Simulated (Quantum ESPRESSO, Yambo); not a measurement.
# Quasiparticle gap of TePb (Fm-3m) in Yambo, part 3 of 3

Aim: the G0W0 gap of TePb (Fm-3m) on PBE, step by step.

Quantum ESPRESSO 7.5 and Yambo 5.3.0; PBE and many-body steps on it, plane waves. Known limits of the many-body steps: not at the basis limit; model gap, bands may invert with spin-orbit coupling; no spin-orbit coupling; coarse k mesh.

So far. Step 3 (Bands along the symmetry lines): The gap is 0.738 eV, as in the run before at this level. Step 4 (Empty states on the mesh, 4×4×4 mesh, 456 bands): On this mesh the gap is 0.738 eV.

## 6. Screening and self-energy, 4×4×4 mesh, 199 bands, screening to 210.9 eV

Now the one-shot GW correction: screening in the RPA, then the self-energy of the levels asked for.

This step: G0W0 on PBE, plane waves, norm-conserving pseudopotentials.

gw2.in reads:

```
HF_and_locXC
gw0
dyson
ppa
em1d
rim_cut
RandQpts= 1000000
RandGvec= 1 RL
EXXRLvcs= 88 Ry
VXCRLvcs= 352 Ry
Chimod= "HARTREE"
% BndsRnXp
 1 | 199 |
%
NGsBlkXp= 15.5 Ry
% LongDrXp
 1 | 1 | 1 |
%
% GbndRnge
 1 | 199 |
%
DysSolver= "n"
ExtendOut
PPAPntXp= 27.21138 eV
% QPkrange
 3 | 3 | 22 | 25 |
 1 | 1 | 22 | 25 |
%
```

On the command line:

```bash
OMP_NUM_THREADS=1 mpirun -n 8 yambo -F gw2.in -J gw2 -C gw2 > gw2.log
```

What it wrote:

```text
 Yambo, version 5.3.0

 [02] CORE Variables Setup
 =========================

  [... cell, symmetries and grids as in the set-up ...]

  [02.05] Energies & Occupations
  ==============================

  [X] === General ===
  [X] Electronic Temperature                        :  0.000000  0.000000 [eV K]
  [X] Bosonic    Temperature                        :  0.000000  0.000000 [eV K]
  [X] Finite Temperature mode                       : no
  [X] El. density                                   :  0.68189E+24 [cm-3]
  [X] Fermi Level                                   :  10.58492 [eV]

  [X] === Gaps and Widths ===
  [X] Conduction Band Min                           :  0.737769 [eV]
  [X] Valence Band Max                              :  0.000000 [eV]
  [X] Filled Bands                                  :  23
  [X] Empty Bands                                   :    24   456
  [X] Direct Gap                                    :  0.737769 [eV]
  [X] Direct Gap localized at k                     :  3
  [X] Indirect Gap                                  :  0.737769 [eV]
  [X] Indirect Gap between kpts                     :  3  3
  [X] Last valence band width                       :  2.797112 [eV]
  [X] 1st conduction band width                     :  3.341498 [eV]

 [03] Transferred momenta grid and indexing
 ==========================================

 IBZ Q-points                                      :   8
 BZ  Q-points                                      :   64

 K/Q-points units:
 rlu = crystal or reduced units; cc = cartesian coordinates; iku = interal k-units

 Q [1]          [rlu]:  0.000000  0.000000  0.000000
 Q [2]          [rlu]:  0.12654E-17  0.12654E-17  0.25000
 Q [3]          [rlu]: -0.25308E-17 -0.25308E-17 -0.50000
 Q [4]          [rlu]:  0.72382E-17  0.25000      0.25000
 Q [5]          [rlu]:  0.11223E-16  0.25000      0.50000
 Q [6]          [rlu]: -0.25308E-17  0.25000     -0.25000
 Q [7]          [rlu]: -0.14476E-16 -0.50000     -0.50000
 Q [8]          [rlu]:  0.250000 -0.500000 -0.250000

 [04] Coloumb potential Random Integration (RIM)
 ===============================================

  [04.01] RIM initialization
  ==========================

  * Diagonal components only detected *

  8 x (sBL volume)        :  0.068110 [a.u.]
  sBZ random points       :  1000000
  Points outside the sBZ  :   7968281
  RL volume               :  0.544882 [a.u.]
  Integrated volume       :  0.547051 [a.u.]

  [04.02] RIM integrals
  =====================

  Gamma point sphere radius             :  0.074078 [a.u.]
  Points outside the sphere             :   800476
  [Int_sBZ(q=0) 1/q^2]*(Vol_sBZ)^(-1/3) =:  7.776341
                                 should be <:  7.795600

  Summary of Coulomb integrals for non-metallic bands |Q|[au] RIM/Bare

  Q [1] 0.100000E-4 0.997530 * Q [2] 0.222800 1.068455
  Q [4] 0.257267 1.068048 * Q [6] 0.363830 1.030576
  Q [5] 0.426629 1.023062 * Q [3] 0.445599 1.020719
  Q [7] 0.514534 1.016898 * Q [8] 0.575266 1.013869

 [WARNING] [Xp] User bands 1-199 break level degeneracy

 [05] Dipoles
 ============

  [05.01] Setup: observables and procedures
  =========================================

  [WARNING] [x,Vnl] slows the Dipoles computation. To neglect it rename the ns.kb_pp file

 [06] Dynamic Dielectric Matrix (PPA)
 ====================================

 [SLK-Inversion]  Pools        :  2
 [SLK-Inversion]  BLACS grid   :  2  2

 [WR./gw2//ndb.pp]---------------------------------------------------------------
  Brillouin Zone Q/K grids (IBZ/BZ)                :    8   64    8   64
  RL vectors                                       :   7631 [WF]
  Coulomb cutoff potential                         : none
  Electronic Temperature                           :  0.000000 [K]
  Bosonic    Temperature                           :  0.000000 [K]
  PPA    diel. fun.  energies                      : Perdew, Burke & Ernzerhof(X)+Perdew, Burke & Ernzerhof(C)
  wavefunctions                                    : Perdew, Burke & Ernzerhof(X)+Perdew, Burke & Ernzerhof(C)
  Global Gauge                                     : length
  X matrix size                                    :   537
  X band range                                     :    1  199
  X e/h energy range                               : -1.000000 -1.000000 [eV]
  X Time ordering                                  : R
  X Hxc Kernel                                     : HARTREE
  X Drude frequency                                :  0.000000  0.000000
  X poles                                          :  100.0000 [o/o]
  RL vectors in the sum                            :   7631
  [r,Vnl] included                                 : yes
  Field direction                                  :  0.577350E-5  0.577350E-5  0.577350E-5
  BZ energy Double Grid                            : no
  BZ energy DbGd points                            : 0
  BZ Q point size factor                           : -1.000000
  X Optical Averaged directions                    : none

 [07] Local Exchange-Correlation + Non-Local Fock
 ================================================

 [VXC] Plane waves :   50701
 [EXS] Plane waves :   6423

 QP @ state[ 1 ] K range:  1  1
 QP @ state[ 1 ] b range:  22  25
 QP @ state[ 2 ] K range:  3  3
 QP @ state[ 2 ] b range:  22  25

 [xc] Functional : Perdew, Burke & Ernzerhof(X)+Perdew, Burke & Ernzerhof(C)
 [xc] LIBXC used to calculate xc functional
  PP Number of Atomic Species                      :  2
  NLCC RL compoments                               :   50701
  PP Number of Atomic Species                      :  2
  NLCC RL compoments                               :   50701

 [xc] E_xc :  -36.33993 [Ha]
      E_xc :  -72.67985 [Ry]

  Local XC kind (lXC) : Perdew, Burke & Ernzerhof(X)+Perdew, Burke & Ernzerhof(C)
  Non-Local XC kind (nlXC) : Hartree-Fock

  Corrections @ K [1] :  [eV]
 <22|nlXC|22> = -14.28362 -0.94986E-17 <22|lXC|22> = -12.32322 -0.94384E-16
 <23|nlXC|23> = -14.28361  0.18324E-17 <23|lXC|23> = -12.32322 -0.18817E-20
 <24|nlXC|24> = -7.103757  0.87236E-18 <24|lXC|24> = -11.61031  0.20463E-19
 <25|nlXC|25> = -7.103549  0.15344E-17 <25|lXC|25> = -11.61031  0.94669E-16

  Corrections @ K [3] :  [eV]
 <22|nlXC|22> = -14.45687 -0.19927E-17 <22|lXC|22> = -12.69163 -0.70803E-16
 <23|nlXC|23> = -13.78948  0.98672E-17 <23|lXC|23> = -13.00956 -0.59025E-16
 <24|nlXC|24> = -7.211472 -0.37320E-17 <24|lXC|24> = -10.33769 -0.94403E-16
 <25|nlXC|25> = -7.562364 -0.77562E-18 <25|lXC|25> = -10.66489 -0.10622E-15

 [08] Dyson equation: Newton solver
 ==================================

  [08.01] G0W0 (W PPA)
  ====================

  [  GW  ] Bands range     :    1  199
  [GW/PPA] G damping       :  0.100000 [eV]

  QP @ state[ 1 ] K range:  1  1
  QP @ state[ 1 ] b range:  22  25
  QP @ state[ 2 ] K range:  3  3
  QP @ state[ 2 ] b range:  22  25

   Sc/G bands                                       :    1  199
   Sc/G damping                                     :  0.100000 ev
   Sc bands terminator                              : no
   Sx RL components                                 :   6423

   QP @ state[ 1 ] K range                          :  1  1
   QP @ state[ 1 ] b range                          :  22  25
   QP @ state[ 2 ] K range                          :  3  3
   QP @ state[ 2 ] b range                          :  22  25
   GF energies kind                                 : Perdew, Burke & Ernzerhof(X)+Perdew, Burke & Ernzerhof(C)
   GF WF`s kind                                     : Perdew, Burke & Ernzerhof(X)+Perdew, Burke & Ernzerhof(C)
   Xs energies kind                                 : Perdew, Burke & Ernzerhof(X)+Perdew, Burke & Ernzerhof(C)
   Xs WF`s kind                                     : Perdew, Burke & Ernzerhof(X)+Perdew, Burke & Ernzerhof(C)

 [11] Game Over & Game summary
```

Numbers from this step:

```yaml
g0w0_gap_on_the_points_computed: 0.9134 eV
starting_gap_on_the_mesh: 0.7378 eV
k_of_the_valence_top: 0, 0, -0.5
k_of_the_conduction_bottom: 0, 0, -0.5
least_direct_g0w0_gap_on_the_computed_points: 0.9134 eV
z_at_the_valence_top: 0.7968
z_at_the_conduction_bottom: 0.8061
```

The gap on the mesh goes from 0.74 eV to 0.91 eV, a correction of +0.18 eV.

Limits: finite bands, cutoff and mesh; model gap, bands may invert with spin-orbit coupling; no spin-orbit coupling; coarse k mesh. v1 is the top filled band, c1 the lowest empty one. The levels before and after the correction (eV, zero at the valence-band top of each column):

```
           conduction bottom  valence top
Kohn-Sham               0.74         0.00
     G0W0               0.91         0.00
```

```
                   level  energy (eV)
Kohn-Sham  (0 0 -0.5) v2       -0.888
Kohn-Sham  (0 0 -0.5) v1        0.000
Kohn-Sham  (0 0 -0.5) c1        0.738
Kohn-Sham  (0 0 -0.5) c2        1.276
     G0W0  (0 0 -0.5) v2       -1.055
     G0W0  (0 0 -0.5) v1        0.000
     G0W0  (0 0 -0.5) c1        0.913
     G0W0  (0 0 -0.5) c2        1.455
```

## 7. Where the time went

Times are wall times on the hardware named with each run, good to a factor of about two.

```
                          step     time  memory (GiB)
                  ground state    7.8 s           0.7
bands along the symmetry lines    5.7 s          0.61
      empty states on the mesh     57 s           1.6
```

## 8. Outcome

```
PBE gap              : 0.74 eV, direct
G0W0 gap on the mesh : 0.91 eV
GW settings          : 4×4×4 mesh, 199 bands, screening to 210.9 eV, Godby-Needs plasmon pole
known limits         : not at the basis limit; model gap, bands may invert with spin-orbit coupling; no spin-orbit coupling; coarse k mesh
```

**Reading.** G0W0 moves the gap on the mesh from 0.74 eV to 0.91 eV (+0.18 eV), with Z of 0.80 and 0.81 at the edges. Only 2 of the mesh's irreducible points were corrected, so a valley elsewhere could overtake. The dearest step here is «screening and self-energy». Against experiment, by G0W0@PBE: the gap of 0.91 eV lies +0.72 eV from the measured 0.19 eV (electronic, 4 K, quoted 2008); the gap of 0.91 eV lies +0.54 eV from the measured 0.37 eV (transport, 2015); the direct gap of 0.91 eV lies +0.59 eV from the measured 0.32 eV (direct, 300 K, quoted 2017). An exciton line or allowed optical edge lies below the quasiparticle gap by the binding energy; a forbidden edge can push the onset above it. The calculation has static nuclei and no excitons; a measured gap holds zero-point and thermal motion, which in such lone-pair compounds can raise it as well as lower it. With atoms this heavy the missing spin-orbit coupling can matter too. Bands and cutoff are finite, so the gap is not at the basis limit. The miss can reach some tenths of an eV and take either sign; the mesh is an error of its own. In the G0W0 run levels were corrected at 2 k points alone, so a gap called «on the mesh» is the least over those, and an edge elsewhere would be missed. The 4×4×4 mesh is coarse for this cell, which bears on the long-range parts of exchange and screening. Where an edge is built on 6p states of lead, bismuth or thallium, scalar-relativistic gaps usually stand too wide, by a few tenths to over one eV. With atoms this heavy and so narrow a gap, spin-orbit coupling can invert the bands. These scalar-relativistic gaps are then model values, not to be set against experiment, and a spin-orbit change taken from DFT can't simply be added.

[Paths, hosts, dates, memory and timing lines, banners, echoed tables and standing remarks are left out of the program output.]

[Logs are printed without paths, hosts, clocks, repeated set-up lines and the standing remarks that a program may print on its own settings, such as how far it seeks lower states.]

[Runs of the session that timed out or met a known fault of the program may be left out.]

[Hosts, paths, dates, database ids (printed as entryN), source tags and the programs' standing remarks are cut or masked in the printed files.]
